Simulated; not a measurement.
# The vacancy V_C in C (Fd-3m) at charge +1, part 2 of 2

One charge state (+1) of a vacancy in C (Fd-3m), run in a cell of 128 host atoms with 1 C taken out.

Plane-wave PAW DFT, PBEsol; relaxation and single points of a defect supercell at fixed charge in a uniform background.

So far: The structure; Relaxing the atoms, PBEsol.

## 3. Single point

Level of this step: plane-wave PAW DFT, PBEsol; single point of a charged defect supercell on the structure relaxed with PBEsol; PAW set soft_1.

Defect states can disperse in a cell of this size, so the energy is taken again at a 2×2×2 shifted mesh, on the relaxed structure. This run also reports how far each state near the gap is spread, and the spin density at the nuclei.

The sampling is now a 2×2×2 shifted mesh.

Contents of qp1_M1.point/input.yaml:

```yaml
crystal:
  checkpoint: "../qp1_M1.relax.run"
  host: checkpoint
total_charge: 1
basis:
  ecutwfc: 420
  xc_grid: 2
hamiltonian:
  xc: pbesol
  pseudopotentials: { kind: paw, paw: { folder: soft_1 }, xc_functional: pbe }
kpoints:
  mp_grid: { grid: [2, 2, 2], shift: [0.5, 0.5, 0.5] }
magnetization:
  spin_polarized: true
  initial_magnetization: 1
  spin_locking: { lock_magnetization: hard }
scf:
  occupations: { method: fermi_dirac, width: 0.01 }
  max_iter: 100
output:
  forces: true
  eigenvalues: true
  charged_corrections:
    epsilon: 5.87
    static_epsilon: 5.87
    defect_position: [0.5, 0.5, 0.5]
  eigenstates: { localisation: true }
  populations: true
  efg: {}
  band_densities: [{ bands: [v1, v1] }, { bands: [c1, c1] }]
  write_density: true
  write_potential: true
  volumetric_format: npy
  elf: true
checkpoint:
  read: "../qp1_M1.relax.run"
  write: "../qp1_M1.point.run"
  compress: false
  write_wavefunctions: false
  write_every: 100000
```

Launch:

```bash
> dft run input.yaml --threads 8 --pin off --max-ram 15073MiB --backend cpu --events-out ev --progress --plain --runs-dir out
```

Numbers of over 12 decimals in the logs are rounded to 6 here.

Output:

```text
[...]
Warning: at least one further symmetry operation maps every atom of the structure, as the run holds it, onto an atom to within 2.52e-5 (fractional), and is not used: no operation is sought that the atoms, as the run holds them, miss by more than 2.00e-5, [...]
crystal.checkpoint: the structure is that of <dir>, a `relax` run, at its step 7: its result, under pbesol at a charge of 1 e; 127 atoms read, 0 with a starting moment; crystal.structure_sha256 for this input is
[...]
Crystal: 127 atoms, lattice volume = 718.100 Å³
Basis set: ecut = 420 eV, 14163 PW (Γ), exchange–correlation on 144×144×144 points (8 copies of the dense FFT grid, shifted against one another)
Bands: 381, of which v1, the nominal top of the filled ones, is band 254 counted from 1 (253 counted from 0)
Symmetry: 1 space group operations
[...]
k-points: 4 of 8 (time reversal used)
[...]
Stability of the state it starts from, as read at its close in the collinear treatment: not read negative (Ritz values of 1 − χ₀K, real part plus size of imaginary part, from 0.38 to 1.1, by its mixing steps under no symmetry); [...]
Starting moments: Σ|m| = 1 μB on 127 of 127 sites; this step starts from the density that it was given
[...]
iter 1 solved again at ethr=1.39e-4 eV; its pass at ethr=3.10e-3 eV (dr2=7.04e-1 eV) is discarded
[...]
SCF iter  11: F=-31334.629326 eV  HF=-31334.629326 eV  |F-HF|=1.24e-10  |Δ(HF+E_count)|=   1.86e-9  Δρ=1.48e-7 (↑1.48e-7 ↓1.10e-7)  dr2=2.46e-10  dr2_m=5.90e-11  M=1.000 μB ∫|m|=1.153 μB  ethr=1.00e-12  ⟨swp⟩=6.6  Hψ=12499  notcnv=0
SCF 1 converged in 11 iterations: F = -31334.629326 eV  dr2 = 2.46e-10
[...]
SCF converged after 11 iterations
[...]
Magnetization: 1.0000 μB (254.0000 up, 253.0000 down)
Absolute magnetization: 1.1543 μB (∫|ρ↑−ρ↓|, with the PAW one-centre terms)
[...]
Per-site moments (μB) at R_I (Å): [(-7.683832814082967e-5, 0.634373), (0.000523211, 0.634561), (-3.527181729739998e-5, 0.634237), [... 124 left out ...]
Free energy (F): -31334.629326 eV
[...]
Internal energy: -31334.629318 eV  (E = F + TS)
E sigma→0 (E₀):  -31334.629322 eV
Entropy (-TS):   -0.000008 eV (-0.000 meV/atom)
Fermi energy:    14.229103 (↑ 14.229116, ↓ 13.669667) eV
[...]
--- Forces (eV/Å), atoms counted from 1 ---
  atom   1  C      0.03294895     0.03348291     0.03354622
  atom   2  C     -0.02780517    -0.02793849    -0.02810860
  [... 51 atoms left out ...]
  atom  54  C      0.27774358     0.26183621     0.26226435
  atom  55  C      0.09766697    -0.22143656    -0.15214796
  [... 5 atoms left out ...]
  atom  61  C      0.09830919    -0.15266052    -0.22232204
  [... 16 atoms left out ...]
  atom  78  C      0.26397548     0.28474471     0.26505812
  atom  79  C     -0.22064330     0.09418191    -0.15071940
  [... 4 atoms left out ...]
  atom  84  C      0.26388654     0.26302640     0.28087320
  atom  85  C      0.04592591     0.05394683     0.05032313
  [... 4 atoms left out ...]
  atom  90  C     -0.22214040    -0.15301092     0.09626578
  [... 17 atoms left out ...]
  atom 108  C     -0.14942690     0.09374980    -0.22090760
  [... 5 atoms left out ...]
  atom 114  C     -0.15046222    -0.22150672     0.09532254
  [... 13 atoms left out ...]
  max |Σ_I F_I| component: 6.09e-6 eV/Å
--- PAW observables at the nuclei: V_zz in 10²¹ V/m², potentials from the cell's mean, atoms counted from 1 ---
  [... 106 lines on atoms farther from the defect left out ...]
  atom  54  C  V_zz =    +2.794764   η = 0.0388   by run symmetry: allowed
            electrostatic potential = -418.887385 V   contact ρ = 861.469277 e/Å³   contact ρ_s (e/Å³): all electrons +0.379821, valence +0.528358
  atom  55  C  V_zz =    +0.657897   η = 0.2584   by run symmetry: allowed
[...]
atom  61  C  V_zz =    +0.658258   η = 0.2587   by run symmetry: allowed
[...]
atom  78  C  V_zz =    +2.789121   η = 0.0400   by run symmetry: allowed
[...]
atom  79  C  V_zz =    +0.656655   η = 0.2591   by run symmetry: allowed
[...]
atom  84  C  V_zz =    +2.791753   η = 0.0394   by run symmetry: allowed
[...]
atom  85  C  V_zz =    +2.191084   η = 0.0010   by run symmetry: allowed
[...]
atom  90  C  V_zz =    +0.657740   η = 0.2587   by run symmetry: allowed
[...]
atom 108  C  V_zz =    +0.656322   η = 0.2597   by run symmetry: allowed
[...]
atom 114  C  V_zz =    +0.657196   η = 0.2591   by run symmetry: allowed
[...]
--- Charged-cell corrections in eV (Makov–Payne, q = +1.000 e, ε = 5.870) ---
[...]
E_corr1          = +0.395605  (monopole, q²α_M/2εL)
[...]
--- Band table (eV; the first three rows and the last of 8) ---
[...]
[... further k-points left out ...]
--- Löwdin populations: 127 sites ---
  site symbol       q [e]    m [muB]
     0      C      3.9822    -0.0002
     1      C      3.9806     0.0009
  [... 51 atoms left out ...]
    53      C      3.9730     0.1890
    54      C      3.9732    -0.0075
  [... 5 atoms left out ...]
    60      C      3.9732    -0.0075
  [... 16 atoms left out ...]
    77      C      3.9731     0.1901
    78      C      3.9732    -0.0075
  [... 4 atoms left out ...]
    83      C      3.9731     0.1896
    84      C      3.9877     0.2999
  [... 4 atoms left out ...]
    89      C      3.9732    -0.0075
  [... 17 atoms left out ...]
   107      C      3.9732    -0.0076
  [... 5 atoms left out ...]
   113      C      3.9732    -0.0075
  [... 13 atoms left out ...]
  spilling = 0.003377 (of n_electrons = 507.000000)
--- Band densities, each state counted as filled ---
  window                                       electrons  max residual (eV)  cut levels
  bands: [v1, v1]                    1.000000 + 1.000000             2.9e-4           0
  bands: [c1, c1]                    1.000000 + 1.000000             2.8e-4           1
```

Run time: 5.4 min. Hardware: 8 threads of Arm Neoverse N1, shared host; peak memory 9.1 GiB; 36 min of CPU time.

Under PBEsol at a 2×2×2 shifted mesh the largest force component on this structure is 0.32 eV/Å, so it isn't at rest in these settings.

From eigenstates.tsv, first k-point; energies on the run's zero. The participation number counts the atoms that a state is spread over, of 127; bands count from 0.

```
spin  band  energy (eV)  occupation  participation  largest share on  share
down   247       11.789        1.00          100.5               C65   0.02
down   248       12.025        1.00          112.7               C10   0.02
down   249       12.026        1.00          112.7               C34   0.02
down   250       12.481        1.00          110.0               C85   0.02
down   251       12.955        1.00          108.9               C78   0.02
down   252       12.956        1.00          108.9               C54   0.02
down   253       14.714        0.00            4.7               C85   0.44
down   254       14.939        0.00            6.4               C54   0.34
down   255       14.940        0.00            6.4               C78   0.33
down   256       17.954        0.00          117.0              C127   0.02
down   257       17.968        0.00          120.5              C126   0.01
  up   248       12.014        1.00          111.2               C10   0.02
  up   249       12.014        1.00          111.2               C34   0.02
  up   250       12.455        1.00          105.0               C85   0.02
  up   251       12.922        1.00          102.5               C78   0.03
  up   252       12.923        1.00          102.4               C54   0.03
  up   253       14.141        1.00            5.4               C85   0.41
  up   254       14.553        0.00            7.2               C78   0.30
  up   255       14.553        0.00            7.2               C54   0.33
  up   256       17.946        0.00          117.3              C127   0.02
  up   257       17.961        0.00          120.6              C126   0.01
  up   258       17.961        0.00          120.6              C126   0.01
```

Under PBEsol at the first k-point of a 2×2×2 shifted mesh, the highest filled state is spin up, spread over 5 of 127 atoms, and the lowest empty one, 0.41 eV above it, is spin up, spread over 7 of 127 atoms.

Löwdin populations of the atoms near the centre, and their excess over far atoms of the same element, which can also hold differences between inequivalent host sites (the log counts sites from 0):

| atom | distance from the centre (Å) | electrons | excess |
| --- | --- | --- | --- |
| C84 | 1.67 | 3.973 | -0.008 |
| C78 | 1.67 | 3.973 | -0.008 |
| C54 | 1.67 | 3.973 | -0.008 |
| C85 | 1.68 | 3.988 | 0.007 |
| C114 | 2.48 | 3.973 | -0.008 |
| C108 | 2.48 | 3.973 | -0.008 |
| C90 | 2.48 | 3.973 | -0.008 |
| C79 | 2.48 | 3.973 | -0.008 |

The largest moments in the atoms' spheres: C85 0.13, C78 0.08, C84 0.08, C54 0.08, C93 0.01, C87 0.01 μB.

Isotropic hyperfine couplings from the contact spin densities (Fermi contact term with core polarisation, no dipolar part), the largest:

```
atom  isotope  distance from the centre (Å)  contact spin density (e/Å³)  A (MHz)
 C85      13C                          1.68                        0.565     94.1
 C78      13C                          1.67                        0.382     63.6
 C84      13C                          1.67                        0.381     63.4
 C54      13C                          1.67                        0.380     63.3
 C93      13C                          3.89                        0.124     20.7
 C87      13C                          3.89                        0.124     20.6
C117      13C                          3.88                        0.124     20.6
 C72      13C                          3.88                        0.101     16.9
C101      13C                          3.88                        0.101     16.9
 C89      13C                          3.88                        0.101     16.9
```

Spin density in the ac plane at fractional y = 0.500, through the centre, with atoms of C within 0.45 Å of it.

Ten even steps from '_' (-0.01 e/Å³) to '@' (0.13 e/Å³), each cell a mean:
```
________________________________________________________
________________________________________________________
________________________________________________________
____....____________________......______________________
______....__________________......______________________
________________________________________________________
________________________________________________________
________________________________________________________
____________..____::....__..::::......__________________
______..________..++++::....==%%**....______....________
______....________==##==..__::**@@++..______......______
________..________..----..____::====..________....______
______________________....______......__________________
__________________________....::....____________________
__________________________..--++++::____________________
____________________________::++##--..__________________
________________________________....____________________
________________________________________________________
__________________________________....__________________
________________________________________________________
____________________________......__________....________
______________________________....____________....______
________________________________________________________
________________________________________________________
```
Columns run along a (10.1 Å), rows up along c (10.1 Å). Atoms in or near the plane, at fractional coordinates: C at (0.00, 0.00), C at (0.00, 0.25), C at (0.00, 0.50), C at (0.00, 0.75), C at (0.25, 0.00), C at (0.25, 0.25), C at (0.25, 0.50), C at (0.25, 0.75), C at (0.50, 0.00), C at (0.50, 0.25), C at (0.50, 0.75), C at (0.75, 0.00), C at (0.75, 0.25), C at (0.75, 0.50) and more.

ELF in the ac plane at fractional y = 0.500, through the centre, with atoms of C within 0.45 Å of it. It is the smooth field of the valence electrons, not physical close to the nuclei.

Values, 13 rows by 16 columns, each cell a mean:
```
0.55 0.55 0.21 0.42 0.54 0.56 0.21 0.42 0.55 0.56 0.21 0.42 0.55 0.55 0.21 0.42
0.67 0.66 0.36 0.30 0.67 0.66 0.36 0.31 0.67 0.65 0.37 0.31 0.67 0.65 0.36 0.31
0.68 0.67 0.76 0.57 0.68 0.67 0.78 0.56 0.66 0.66 0.79 0.55 0.67 0.67 0.78 0.55
0.41 0.57 0.32 0.46 0.38 0.59 0.34 0.45 0.40 0.56 0.32 0.45 0.41 0.56 0.34 0.45
0.72 0.67 0.23 0.30 0.72 0.74 0.25 0.24 0.75 0.69 0.27 0.26 0.71 0.67 0.24 0.26
0.72 0.63 0.73 0.57 0.72 0.70 0.59 0.24 0.52 0.66 0.77 0.56 0.70 0.62 0.75 0.56
0.34 0.62 0.49 0.46 0.33 0.66 0.43 0.26 0.26 0.36 0.52 0.45 0.35 0.61 0.49 0.46
0.75 0.65 0.16 0.29 0.74 0.66 0.16 0.20 0.51 0.43 0.16 0.30 0.74 0.64 0.16 0.28
0.71 0.60 0.66 0.51 0.70 0.60 0.66 0.53 0.75 0.67 0.73 0.52 0.71 0.60 0.66 0.51
0.40 0.67 0.64 0.47 0.40 0.67 0.63 0.47 0.40 0.68 0.65 0.46 0.41 0.66 0.64 0.47
0.70 0.59 0.15 0.36 0.69 0.60 0.15 0.36 0.68 0.59 0.16 0.35 0.69 0.58 0.14 0.36
0.67 0.61 0.52 0.41 0.67 0.61 0.52 0.41 0.67 0.61 0.52 0.40 0.66 0.62 0.52 0.41
0.55 0.70 0.74 0.51 0.55 0.70 0.75 0.51 0.55 0.70 0.75 0.51 0.55 0.70 0.75 0.50
```
Columns run along a (10.1 Å), rows up along c (10.1 Å). Atoms in or near the plane, at fractional coordinates: C at (0.00, 0.00), C at (0.00, 0.25), C at (0.00, 0.50), C at (0.00, 0.75), C at (0.25, 0.00), C at (0.25, 0.25), C at (0.25, 0.50), C at (0.25, 0.75), C at (0.50, 0.00), C at (0.50, 0.25), C at (0.50, 0.75), C at (0.75, 0.00), C at (0.75, 0.25), C at (0.75, 0.50) and more.

Electrostatic potential energy in the ac plane at fractional y = 0.500, through the centre, with atoms of C within 0.45 Å of it. With pseudopotentials it is smooth inside the atoms' cores, unlike the true potential.

Ten even steps from '0' (-46 eV) to '9' (16 eV), each cell a mean:
```
0279983027998402799840279984
6689998668999866899986689998
8778999877899987789998778999
8646888864688886468888646888
5656763565575346567534656753
0478850037885003788500478850
0279983026998402799840279984
6689998657999866799986689998
8778999877999997789998778999
8646888755899997568888646888
5656753466799999767534756753
0478850037899999998500478850
0279984127999999999841279984
6689998667999999999986689998
8778999877899998899998778999
8646888864688887578888646888
5756753565575346557524756753
0478850047885003778500488850
0279983127998412799841279984
6689998668999866899986689998
8778999877899987789998778999
8646888864688886468888646888
5656753565575346557534756753
0478850047885003788500478850
```
Columns run along a (10.1 Å; values clipped at the 3rd and 97th percentile), rows up along c (10.1 Å). Atoms in or near the plane, at fractional coordinates: C at (0.00, 0.00), C at (0.00, 0.25), C at (0.00, 0.50), C at (0.00, 0.75), C at (0.25, 0.00), C at (0.25, 0.25), C at (0.25, 0.50), C at (0.25, 0.75), C at (0.50, 0.00), C at (0.50, 0.25), C at (0.50, 0.75), C at (0.75, 0.00), C at (0.75, 0.25), C at (0.75, 0.50) and more.

## 4. Results

| Property | Result |
| --- | --- |
| charge | +1 |
| total moment | 1.00 μB, locked in the input |
| energy gained in the first finished relaxation of this state as set up | 8.26 eV, from the randomly displaced start |
| largest displacement from the ideal sites | 0.15 Å |
| atoms nearest to the centre | C 1.67, C 1.67, C 1.67, C 1.68, C 2.48, C 2.48, C 2.48, C 2.48, C 2.49, C 2.49, C 2.50, C 2.50, C 2.50, C 2.51 Å |
| correction by place-levels, image charge and alignment (PBEsol) | 0.14 eV |
| highest filled state at the first k-point | spin up, spread over 5 of 127 atoms |
| lowest empty state at the first k-point | 0.41 eV above it, spin up, spread over 7 of 127 atoms |

In words: At charge +1 the cell relaxes by 8.26 eV from its start (a figure that depends in part on that start) in its first finished relaxation; after the last one (PBEsol) atoms stand up to 0.15 Å from the ideal sites; at the first k-point the highest filled state is spread over 5 of 127 atoms and the lowest empty one lies 0.41 eV above it. place-levels (PBEsol) holds charge +1 at 1 μB (lowest) and 3 μB (1.50 eV over the lowest), and puts (+2/+1) at 0.00 eV (with band filling) and (+1/0) at 0.77 eV above the valence top, with a gap of 4.02 eV. The energy fell by 8.255 eV from the randomly displaced start; against the sites as typed, C85 ends farthest off, by 0.15 Å, once the mean shift is taken out. Against a neutral run at the same places, place-levels reads the difference in charge as narrow (1.36 Å where it is widest against the cell, wide from 1.42 Å); the carrier so read can be that of either run. Limits: PBEsol makes the gap too small and tends to spread out bound carriers; force components of up to 0.32 eV/Å remain in a run at the final settings.

[Logs are printed without paths, hosts, clocks, repeated set-up lines and the standing remarks that a program may print on its own settings, such as how far it seeks lower states.]

[Hosts, paths, dates, database ids (printed as entryN), source tags and the programs' standing remarks are cut or masked in the printed files.]

[A defect's name tells the site on which it was built; relaxed atoms can leave that site.]

[For some hosts the program warned that the k-mesh of the response run may be too coarse for force constants and the static dielectric constant; such warnings are not shown here.]
